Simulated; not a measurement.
Records of electronic-structure calculations.

**Structural relaxation of a frame of liquid methanol from 298 K (108 atoms)**

The cell holds 108 atoms: 18 C, 18 O and 72 H. Its edges and angles: a = 10.658 Å, b = 10.658 Å, c = 10.658 Å, α = 90.0°, β = 90.0°, γ = 90.0°. 18 methanol placed at random, at 0.791 g/cm^3; overlaps pushed apart, then 10 ps at 398 K with MMFF94 bonds, angles, torsions, charges and radii (Halgren, J. Comput. Chem. 17, 490 (1996)) in harmonic and 12-6 forms. Snapshot after 20 ps at 298 K and fixed volume. The density is a measured one.; then relaxed.

- method: Kohn-Sham DFT, PBE+D3(BJ), PAW (set soft_2), plane waves
- program: unnamed code
- settings of one run: cutoff 420 eV, 1×1×1 k-mesh, fixed occupations, threads 4, repeats 1×1×1
- cost: 3 runs, 5.2 min in all on 4 threads of Intel Xeon Platinum 8488C (Sapphire Rapids), shared host (the runs of this entry)
- notes: One k-point samples the zone, so gaps and level spacings can miss the band edges. The program’s warnings: xc potential rough in thin density. Between filled and empty levels lie 4.53 eV (at Γ alone); a semilocal functional tends to put such gaps too low. In a disordered cell it changes from sample to sample and from frame to frame. Only the Γ point is sampled, in a cell whose shortest periodic width is 11 Å.
- energy change in the relaxation: -52.91 meV/atom
- r.m.s. displacement: 1.097 Å
- largest displacement: 2.773 Å
- free energy per atom: -147.0753 eV/atom
- pressure: -0.26 GPa
- r.m.s. force component: 0.00401 eV/Å
- spacing of highest filled and lowest empty level: 4.533 eV
- wall time of the 3 DFT runs: 5.2 min

Relaxation lowers the energy by 52.9 meV/atom and moves atoms by 1.1 Å r.m.s.; the r.m.s. force component goes from 0.80 to 0.0040 eV/Å, the pressure goes from 2.2 to -0.26 GPa, and the gap from 4.03 to 4.53 eV. By the final cutoffs no bond was broken or made. From the first step to the last the energy fell by 5.715 eV, and the largest move was 2.77 Å (H22).

[Hosts, paths, dates, database ids (printed as entryN), source tags and the programs' standing remarks are cut or masked in the printed files.]

[The MMFF94 radii named for the starting cell were scaled by 0.96; in molecules described by MMFF94, hydrogen bound to N, O or S took a small fixed 12-6 site in their place.]
